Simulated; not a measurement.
**SiO2 (P3_121): V_O, q = 0**

Wanted: the geometry of V_O at charge 0 in SiO2 (P3_121), and the states that it brings. We take a cell of 432 host atoms with 1 O taken out.

Program: an electronic-structure code. Level of theory: plane-wave PAW DFT, PBEsol; relaxation and single points of a defect supercell. Results are calculated unless marked as measured.

This is a report of a sequence of runs, with most program output left out.

## Step 1: The starting structure

The cell holds 431 atoms: 144 Si and 287 O. Its edges and angles: a = 17.142 Å, b = 17.142 Å, c = 21.765 Å, α = 90.0°, β = 90.0°, γ = 120.0°. It derives from SiO2 (space group P3_121). Nearest the centre at fractional (0.407, 0.520, 0.530): Si57 at 1.62 Å, Si171 at 1.62 Å, O54 at 2.63 Å, O74 at 2.64 Å, O182 at 2.64 Å, O185 at 2.65 Å, O38 at 2.67 Å, O178 at 2.67 Å.

Screening for the image-charge correction: ε∞ = (2.49, 2.49, 2.52), ε0 = (4.63, 4.63, 4.85), computed on the host (DFPT, PBEsol).

The cell's shortest repeat is 17.1 Å.

## Step 2: Relaxing the atoms, PBEsol

Each atom starts 0.04 Å or so off its site in a random direction. Forces are taken at the zone centre alone.

File q0.relax/input.yaml:

```yaml
crystal:
  lattice:
    - [7.4226206, 4.285452, 0.0]
    - [-7.4226206, 4.285452, 0.0]
    - [0.0, 0.0, 5.44132167]
  atoms:
    - { symbol: Si, position: [0.01981, 0.509905, 0.0] }
    - { symbol: Si, position: [0.353143, 0.176572, 0.0] }
    - { symbol: Si, position: [0.686477, 0.843238, 0.0] }
    - { symbol: Si, position: [0.156762, 0.313523, 0.666667] }
    - { symbol: Si, position: [0.490095, 0.98019, 0.666667] }
    - { symbol: Si, position: [0.823428, 0.646857, 0.666667] }
    - { symbol: Si, position: [0.156762, 0.843238, 0.333333] }
    - { symbol: Si, position: [0.490095, 0.509905, 0.333333] }
[... 15 atom lines left out ...]
    - { symbol: O, position: [0.959441, 0.185964, 0.547945] }
    - { symbol: O, position: [0.147369, 0.440144, 0.881278] }
    - { symbol: O, position: [0.480703, 0.10681, 0.881278] }
    - { symbol: O, position: [0.814036, 0.773477, 0.881278] }
  supercell: [2, 2, 4]
  defects: [{ vacancy: 176 }]
basis:
  ecutwfc: 420
  xc_grid: 2
hamiltonian:
  xc: pbesol
  pseudopotentials: { kind: paw, paw: { folder: soft_1 }, xc_functional: pbe }
kpoints:
  mp_grid: { grid: [1, 1, 1] }
scf:
  occupations: { method: fixed }
  max_iter: 80
output:
  forces: true
  charged_corrections:
    epsilon: [2.49, 2.49, 2.52]
    static_epsilon: [4.63, 4.63, 4.85]
    defect_position: [0.407018, 0.52028, 0.52968]
relax:
  f_tol: 0.02
  max_steps: 60
  random_displacement: { amplitude: 0.04, seed: 7541 }
checkpoint:
  write: "../q0.relax.run"
  compress: false
  write_wavefunctions: true
  write_every: 100000
```

Command:

```
$ dft run input.yaml --threads 32 --pin off --max-ram 84787MiB --backend cuda --events-out ev --progress --plain --runs-dir out --max-vram 78GiB
```

Run time: 24 s. Hardware: 1 × NVIDIA GB200 with 32 threads of Arm Neoverse V2, shared host; peak memory 5.1 GiB; 91 s of CPU time.

The steps of the relaxation:

```tsv
step	energy less that of the first step (eV)	largest force component (eV/Å)
1	0.0000	3.5447
2	-6.7342	2.1515
3	-11.4736	0.8032
4	-11.5867	0.3908
5	-11.6156	0.1423
6	-11.6685	0.1309
7	-11.6715	0.0395
8	-11.6718	0.0087
```

The atoms that moved most (Å, from the sites as typed, ahead of the random displacement, the mean shift of all atoms taken out):

```tsv
atom	dx	dy	dz	length
O182	0.314	-0.283	-0.333	0.538
Si171	0.260	-0.253	-0.198	0.413
O185	0.219	-0.111	-0.224	0.332
O390	0.082	-0.236	0.160	0.297
Si57	-0.081	0.155	0.190	0.258
O402	-0.014	-0.199	-0.134	0.240
O54	-0.104	0.190	0.101	0.239
O38	-0.063	0.163	0.149	0.230
```

The largest force component ends at 0.0087 eV/Å, within the tolerance of 0.02 eV/Å. The energy fell by 11.67 eV, counted from the randomly displaced start.

The atoms nearest to the centre after the run:

```tsv
atom	distance (Å)
Si171	1.238
Si57	1.390
O182	2.169
O185	2.405
O54	2.423
O38	2.466
O178	2.550
O74	2.629
```

Among the atoms that came to bonding distance: Si57–Si171 2.42 Å (from 3.08).

## Step 3: Single point

File q0.gamma/input.yaml:

```yaml
crystal:
  checkpoint: "../q0.relax.run"
  host: checkpoint
basis:
  ecutwfc: 420
  xc_grid: 2
hamiltonian:
  xc: pbesol
  pseudopotentials: { kind: paw, paw: { folder: soft_1 }, xc_functional: pbe }
kpoints:
  mp_grid: { grid: [1, 1, 1] }
scf:
  occupations: { method: fixed }
  max_iter: 80
output:
  forces: true
  charged_corrections:
    epsilon: [2.49, 2.49, 2.52]
    static_epsilon: [4.63, 4.63, 4.85]
    defect_position: [0.407018, 0.52028, 0.52968]
  eigenvalues: true
checkpoint:
  read: "../q0.relax.run"
  write: "../q0.gamma.run"
  compress: false
  write_wavefunctions: false
  write_every: 100000
```

Wall time 3.8 s (1 × NVIDIA GB200 with 32 threads); peak memory 3.4 GiB.

## Step 4: Single point on the relaxed structure

The energy is taken again at one point at (¼, ¼, ¼), on the same structure. This run also reports how far each state near the gap is spread.

The sampling is now one point at (¼, ¼, ¼).

q0.quarter/input.yaml, as its differences from q0.gamma/input.yaml of step 3:

```diff
@@ -10,3 +10,3 @@
 kpoints:
-  mp_grid: { grid: [1, 1, 1] }
+  mp_grid: { grid: [1, 1, 1], shift: [0.25, 0.25, 0.25] }
 scf:
@@ -21,5 +21,6 @@
   eigenvalues: true
+  eigenstates: { localisation: true }
 checkpoint:
   read: "../q0.relax.run"
-  write: "../q0.gamma.run"
+  write: "../q0.quarter.run"
   compress: false
```

The job ended after 16 s (1 × NVIDIA GB200 with 32 threads; peak memory 4.8 GiB).

Under PBEsol at one point at (¼, ¼, ¼) the largest force component on this structure is 0.01 eV/Å.

States next to the filling edge at the first k-point, on the run's own zero (eigenstates.tsv). The participation number counts the atoms that a state is spread over, of 431; bands count from 0.

```tsv
spin	band	energy (eV)	occupation	participation	largest share on	share
both	1143	2.192	2.00	204.9	O267	0.01
both	1144	2.194	2.00	197.3	O47	0.01
both	1145	2.198	2.00	172.5	O54	0.02
both	1146	2.208	2.00	240.1	O288	0.01
both	1147	2.213	2.00	216.3	O375	0.02
both	1148	2.731	2.00	8.8	Si57	0.20
both	1149	8.245	0.00	407.7	O388	0.00
both	1150	8.497	0.00	300.1	Si171	0.01
both	1151	8.519	0.00	302.2	Si57	0.01
both	1152	8.568	0.00	276.7	O239	0.01
both	1153	8.757	0.00	193.7	Si171	0.03
```

Under PBEsol at one point at (¼, ¼, ¼), the highest filled state is spread over 9 of 431 atoms, and the lowest empty one, 5.51 eV above it, is spread over 408 of 431 atoms.

## Step 5: Outcome

| Property | Result |
| --- | --- |
| charge | 0 |
| total moment | none, the run has no spin polarisation |
| energy gained in the first finished relaxation of this state as set up | 11.67 eV, from the randomly displaced start |
| largest displacement from the ideal sites | 0.54 Å |
| atoms nearest to the centre | Si 1.24, Si 1.39, O 2.17, O 2.41, O 2.42, O 2.47 Å |
| highest filled state at the first k-point | spread over 9 of 431 atoms |
| lowest empty state at the first k-point | 5.51 eV above it, spread over 408 of 431 atoms |

**Reading.** At charge 0 the cell relaxes by 11.67 eV from its start (a figure that depends in part on that start) in its first finished relaxation; after the last one (PBEsol) atoms stand up to 0.54 Å from the ideal sites; at the first k-point the highest filled state is spread over 9 of 431 atoms and the lowest empty one lies 5.51 eV above it. place-levels (PBEsol) holds charge 0 at 0 μB, and puts (+1/0) at 0.41 eV above the valence top, with a gap of 5.72 eV. The energy fell by 11.672 eV from the randomly displaced start; against the sites as typed, O182 ends farthest off, by 0.54 Å, once the mean shift is taken out. Limits: one k-point off the zone centre stands for the whole zone; PBEsol makes the gap too small and tends to spread out bound carriers.

[Logs are printed without paths, hosts, clocks, repeated set-up lines and the standing remarks that a program may print on its own settings, such as how far it seeks lower states.]

[Hosts, paths, dates, database ids (printed as entryN), source tags and the programs' standing remarks are cut or masked in the printed files.]

[A defect's name tells the site on which it was built; relaxed atoms can leave that site.]

[For some hosts the program warned that the k-mesh of the response run may be too coarse for force constants and the static dielectric constant; such warnings are not shown here.]
